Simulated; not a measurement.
## SnS2 (P6_3mc): the dielectric response by several routes

How strongly does SnS2 (P6_3mc) screen? Routes: perturbation theory, a sum over states and the RPA step of G0W0.

Main program and level: unnamed code; linear response on LDA, plane waves, PAW.

Most raw output is cut from this account.

**1. Starting point**

The structure is hexagonal, space group P6_3mc (No. 186). The conventional cell has a = 3.633 Å, b = 3.633 Å, c = 11.430 Å, α = 90.00°, β = 90.00°, γ = 120.00°. Sn has 6 S at 2.56 Å nearest. Nearest to S lie 3 Sn at 2.56 Å. S has 3 Sn at 2.56 Å nearest. Farther neighbours and most contacts between anions are not listed.

The structure was relaxed with LDA. This is not the form that SnS2 usually takes at ambient conditions. The runs that relaxed it are not among those shown. The default PAW set here is soft_2. Its files were made with PBE.

**2. Response to a homogeneous field**

The response to a uniform field gives ε∞, a yardstick for the screening that GW builds on its mesh.

This step: dielectric response by perturbation theory, LDA, plane waves, PAW.

File input.yaml:

```yaml
crystal:
  lattice:
    - [3.6329521129, 0.0, 0.0]
    - [-1.8164760564, 3.1462288205, 0.0]
    - [0.0, 0.0, 11.4301507373]
  atoms:
    - { symbol: Sn, position: [0.3333333333, 0.6666666667, 0.6251043855] }
    - { symbol: Sn, position: [0.6666666667, 0.3333333333, 0.1251043855] }
    - { symbol: S, position: [0.6666666667, 0.3333333333, 0.7532371345] }
    - { symbol: S, position: [0.3333333333, 0.6666666667, 0.2532371345] }
    - { symbol: S, position: [0.0, 0.0, -0.00333952] }
    - { symbol: S, position: [0.0, 0.0, 0.49666048] }
kpoints:
  mp_grid: { grid: [6, 6, 2] }
hamiltonian:
  xc: lda
scf:
  occupations: { method: fixed }
dielectric: {}
```

Run with:

```
$ dft run input.yaml --threads 3 --pin off --max-ram 92160MiB --backend cuda --events-out ev --progress --plain --runs-dir out --devices 1 --max-vram 13GiB
```

The job ended after 38 s (1 × NVIDIA H100 80GB HBM3 (shared by 6 runs) with 3 threads of AMD EPYC 7R13 (Zen 3), shared host; peak memory 2.2 GiB).

This step gave:

* stated error of ε∞: 0.035

One over ε∞ averages 0.12, well under the quarter of exact exchange in PBE0, which by this rule of thumb may open the gap too far.

High-frequency dielectric tensor:

```
9.24 0.00 0.00
0.00 9.24 0.00
0.00 0.00 7.67
```

Born effective charge (e), principal values of the symmetric part by kind of site:

| atom | atoms with these values | low | middle | high | mean |
| --- | --- | --- | --- | --- | --- |
| Sn1 | 2 | 1.98 | 4.88 | 4.88 | 3.92 |
| S3 | 2 | -2.46 | -2.46 | -0.96 | -1.96 |
| S5 | 2 | -2.42 | -2.42 | -1.02 | -1.95 |

In full for Sn1:

```
4.88 0.00 0.00
0.00 4.88 0.00
0.00 0.00 1.98
```

**3. Independent-particle spectrum**

The independent-particle spectrum shows where the oscillator strength lies, before excitons and local fields.

This step: independent-particle optics on LDA, plane waves, PAW.

input.yaml, as its differences from that of step 2:

```diff
@@ -13,3 +13,3 @@
 kpoints:
-  mp_grid: { grid: [6, 6, 2] }
+  mp_grid: { grid: [12, 12, 2] }
 hamiltonian:
@@ -18,2 +18,4 @@
   occupations: { method: fixed }
-dielectric: {}
+  n_extra_bands: 89
+output:
+  optics: { e_range: [0, 25], de: 0.1, sigma: 0.2 }
```

It took 43 s on 1 × NVIDIA H100 80GB HBM3 (shared by 6 runs) with 3 threads; peak memory 2 GiB; 67 s of CPU time.

Numbers from this step:

```
ε∞ without local fields (xx, yy, zz)                                   : 9.979, 9.979, 10.05
electrons in the f-sum (xx, yy, zz)                                    : 43.81, 43.81, 43.83
bands in the explicit sum (the static value is completed to all bands) : 115
```

The sum gives ε∞ = 9.98 and 10.05 without local fields.

The ε₂ has structure finer than the step of the table below, so its rows give means over 1 eV, whole bins alone (the curve runs from 0 to 25 eV). Peaks (eV: height): xx=yy 4.2: 19.0; zz 2.4: 9.29, 6.1: 16.3.

Independent particles, no local fields, Gaussian width 0.2 eV. The ε₂ by photon energy; means over each step:

| photon energy (eV) | xx=yy | zz |
| --- | --- | --- |
| 1 | 0.0374 | 0.0431 |
| 2 | 1.79 | 5.79 |
| 3 | 5.29 | 6.96 |
| 4 | 14.3 | 4.73 |
| 5 | 15.6 | 9.70 |
| 6 | 11.3 | 15.3 |
| 7 | 6.14 | 9.29 |
| 8 | 4.22 | 4.49 |
| 9 | 4.06 | 3.77 |
| 10 | 2.96 | 3.39 |
| 11 | 1.79 | 1.98 |
| 12 | 1.28 | 1.32 |
| 13 | 1.07 | 1.09 |
| 14 | 0.813 | 0.713 |
| 15 | 0.524 | 0.506 |
| 16 | 0.384 | 0.360 |
| 17 | 0.295 | 0.314 |
| 18 | 0.248 | 0.293 |
| 19 | 0.191 | 0.220 |
| 20 | 0.152 | 0.170 |
| 21 | 0.121 | 0.112 |
| 22 | 0.0857 | 0.0837 |
| 23 | 0.0961 | 0.0904 |
| 24 | 0.0669 | 0.0729 |

Independent particles, no local fields, Gaussian width 0.2 eV. Loss function against photon energy; read off at these points:

| photon energy (eV) | xx=yy | zz |
| --- | --- | --- |
| 1.0 | 1.8e-5 | 0 |
| 2.0 | 0.00842 | 0.0240 |
| 3.0 | 0.0317 | 0.0927 |
| 4.0 | 0.0324 | 0.0473 |
| 5.0 | 0.0638 | 0.0513 |
| 6.0 | 0.0859 | 0.0598 |
| 7.0 | 0.114 | 0.0874 |
| 8.0 | 0.218 | 0.139 |
| 9.0 | 0.202 | 0.256 |
| 10.0 | 0.196 | 0.185 |
| 11.0 | 0.263 | 0.220 |
| 12.0 | 0.335 | 0.334 |
| 13.0 | 0.502 | 0.397 |
| 14.0 | 0.495 | 0.523 |
| 15.0 | 0.756 | 0.763 |
| 16.0 | 1.29 | 1.46 |
| 17.0 | 2.56 | 2.75 |
| 18.0 | 3.88 | 3.34 |
| 18.5 | 4.68 | 3.82 |
| 19.0 | 4.07 | 4.03 |
| 20.0 | 2.17 | 2.48 |
| 21.0 | 1.10 | 1.08 |
| 22.0 | 0.462 | 0.421 |
| 23.0 | 0.352 | 0.335 |
| 24.0 | 0.166 | 0.172 |
| 25.0 | 0.154 | 0.199 |

Independent particles, no local fields, Gaussian width 0.2 eV. Table of ε₁ by photon energy:

| photon energy (eV) | xx=yy | zz |
| --- | --- | --- |
| 0.0 | 9.95 | 10.0 |
| 0.5 | 10.1 | 10.2 |
| 1.0 | 10.6 | 11.0 |
| 1.5 | 11.6 | 13.3 |
| 2.0 | 13.3 | 15.3 |
| 2.5 | 14.1 | 9.43 |
| 3.0 | 11.9 | 5.29 |
| 3.5 | 16.2 | 6.36 |
| 4.0 | 15.4 | 8.71 |
| 4.5 | 5.94 | 10.3 |
| 5.0 | 3.14 | 9.70 |
| 5.5 | -1.74 | 8.24 |
| 6.0 | -2.82 | 2.74 |
| 6.5 | -4.28 | -3.06 |
| 7.0 | -4.18 | -4.81 |
| 7.5 | -2.96 | -4.48 |
| 8.0 | -1.53 | -3.49 |
| 8.5 | -1.81 | -2.29 |
| 9.0 | -2.00 | -0.980 |
| 9.5 | -2.29 | -1.93 |
| 10.0 | -2.52 | -2.62 |
| 10.5 | -2.33 | -2.37 |
| 11.0 | -1.89 | -2.24 |
| 11.5 | -1.67 | -1.84 |
| 12.0 | -1.48 | -1.48 |
| 12.5 | -1.17 | -1.25 |
| 13.0 | -0.992 | -1.25 |
| 13.5 | -0.968 | -1.10 |
| 14.0 | -0.986 | -0.926 |
| 14.5 | -0.784 | -0.766 |
| 15.0 | -0.645 | -0.641 |
| 15.5 | -0.507 | -0.502 |
| 16.0 | -0.386 | -0.340 |
| 16.5 | -0.283 | -0.234 |
| 17.0 | -0.171 | -0.128 |
| 17.5 | -0.0930 | -0.0573 |
| 18.0 | -0.0344 | -0.0215 |
| 18.5 | 0.0347 | 0.0306 |
| 19.0 | 0.0988 | 0.0771 |
| 19.5 | 0.163 | 0.154 |
| 20.0 | 0.215 | 0.199 |
| 20.5 | 0.268 | 0.236 |
| 21.0 | 0.314 | 0.302 |
| 21.5 | 0.357 | 0.361 |
| 22.0 | 0.417 | 0.425 |
| 22.5 | 0.477 | 0.480 |
| 23.0 | 0.516 | 0.516 |
| 23.5 | 0.532 | 0.551 |
| 24.0 | 0.579 | 0.610 |
| 24.5 | 0.654 | 0.685 |
| 25.0 | 0.741 | 0.794 |

**4. RPA screening from the G0W0 run**

Now the one-shot GW correction: screening in the RPA, then the self-energy of the levels asked for.

This step: G0W0 on LDA, plane waves, PAW.

input.yaml, as its differences from that of step 3:

```diff
@@ -13,3 +13,3 @@
 kpoints:
-  mp_grid: { grid: [12, 12, 2] }
+  mp_grid: { grid: [6, 6, 2] }
 hamiltonian:
@@ -18,4 +18,7 @@
   occupations: { method: fixed }
-  n_extra_bands: 89
-output:
-  optics: { e_range: [0, 25], de: 0.1, sigma: 0.2 }
+gw:
+  n_empty_bands: 839
+  ecut_chi: 200.0
+  qp_bands: [v2, c2]
+  qp_kpoints: band_edges
+  screening: { model: contour_deformation }
```

Elapsed: 1.8 min, on 1 × NVIDIA H100 80GB HBM3 (shared by 6 runs) with 3 threads; peak memory 3.2 GiB; 3.1 min of CPU time.

Numbers from this step:

```yaml
bands_summed: 865
rpa_eps_infinity_on_this_mesh_eigenvalues: 7.867, 9.532, 9.532
plane_waves_in_the_screening_matrix: 837
g0w0_gap_on_the_mesh: 1.733 eV
k_of_the_valence_top: 0, 0, 0
k_of_the_conduction_bottom: 0, -0.5, 0
starting_gap_on_the_mesh: 0.8468 eV
least_direct_g0w0_gap_on_the_computed_points: 2.088 eV
```

The gap on the mesh goes from 0.85 eV to 1.73 eV, a correction of +0.89 eV. Between the two edge states, bare exchange in place of the xc potential would open the gap by 6.24 eV, and correlation takes back 5.36 eV.

Mean over the mesh in bins of 0.25 1/Å. The static inverse dielectric function, diagonal by length of q+G:

| length of q+G (Å⁻¹) | static inverse dielectric function, diagonal |
| --- | --- |
| 0.32 | 0.148 |
| 0.49 | 0.179 |
| 0.73 | 0.235 |
| 0.98 | 0.301 |
| 1.24 | 0.382 |
| 1.50 | 0.460 |
| 1.76 | 0.534 |
| 2.02 | 0.601 |
| 2.26 | 0.656 |
| 2.50 | 0.704 |
| 2.75 | 0.745 |
| 3.00 | 0.782 |
| 3.25 | 0.814 |
| 3.50 | 0.841 |
| 3.76 | 0.867 |
| 4.01 | 0.889 |
| 4.25 | 0.908 |
| 4.50 | 0.924 |
| 4.75 | 0.937 |
| 5.00 | 0.948 |
| 5.25 | 0.957 |
| 5.51 | 0.964 |
| 5.76 | 0.970 |
| 6.00 | 0.975 |
| 6.25 | 0.980 |
| 6.50 | 0.983 |
| 6.75 | 0.986 |
| 7.00 | 0.989 |
| 7.19 | 0.991 |

**5. The values together**

Times are wall times on 1 × NVIDIA H100 80GB HBM3 (shared by 6 runs) with 3 threads of AMD EPYC 7R13 (Zen 3), shared host, good to a factor of about two.

| method | mesh | ε∞, low | middle | high | mean | time |
| --- | --- | --- | --- | --- | --- | --- |
| perturbation theory (local fields and xc kernel) | 6×6×2 (response on 400 points) | 7.67 | 9.24 | 9.24 | 8.71 | 38 s |
| sum over states (no local fields) | 12×12×2 | 9.98 | 9.98 | 10.05 | 10.00 | 43 s |
| RPA with local fields, on the GW mesh | 6×6×2 | 7.87 | 9.53 | 9.53 | 8.98 | 1.8 min |

**6. Results**

| Item | Value |
| --- | --- |
| perturbation theory (local fields and xc kernel) | 7.67, 9.24, 9.24 |
| sum over states (no local fields) | 9.98, 9.98, 10.05 |
| RPA with local fields, on the GW mesh | 7.87, 9.53, 9.53 |

**Reading.** Mean Born effective charge: Sn1 3.92, S3 -1.96, S5 -1.95 e. The ε₂ (xx=yy) has its highest peak at 4.2 eV. The loss function (xx=yy) has its highest peak at 18.5 eV. The sum without local fields gives 10.00 in the mean against 8.71 by perturbation theory; local fields lower ε∞ and the xc kernel gives part of it back, though the sum also carries the error of its own mesh. The RPA values on the 6×6×2 mesh average 1.03 times those of perturbation theory (means 8.98 and 8.71, which can hide unlike anisotropies). Without the xc kernel RPA should lie a little lower; it lies higher here. Perturbation theory sums its response on a denser mesh of its own, so the coarser sum of the GW run is the likely cause. LDA usually puts the gap too low, which tends to raise ε∞. Ions are clamped, so the lattice part of the static constant is not in these numbers.

[Paths, hosts, dates, memory and timing lines, banners, echoed tables and standing remarks are left out of the program output.]

[Logs are printed without paths, hosts, clocks, repeated set-up lines and the standing remarks that a program may print on its own settings, such as how far it seeks lower states.]

[Runs of the session that timed out or met a known fault of the program may be left out.]

[Cells called generated may have been cut or substituted from an entry of the Crystallography Open Database or the Materials Project.]

[Hosts, paths, dates, database ids (printed as entryN), source tags and the programs' standing remarks are cut or masked in the printed files.]
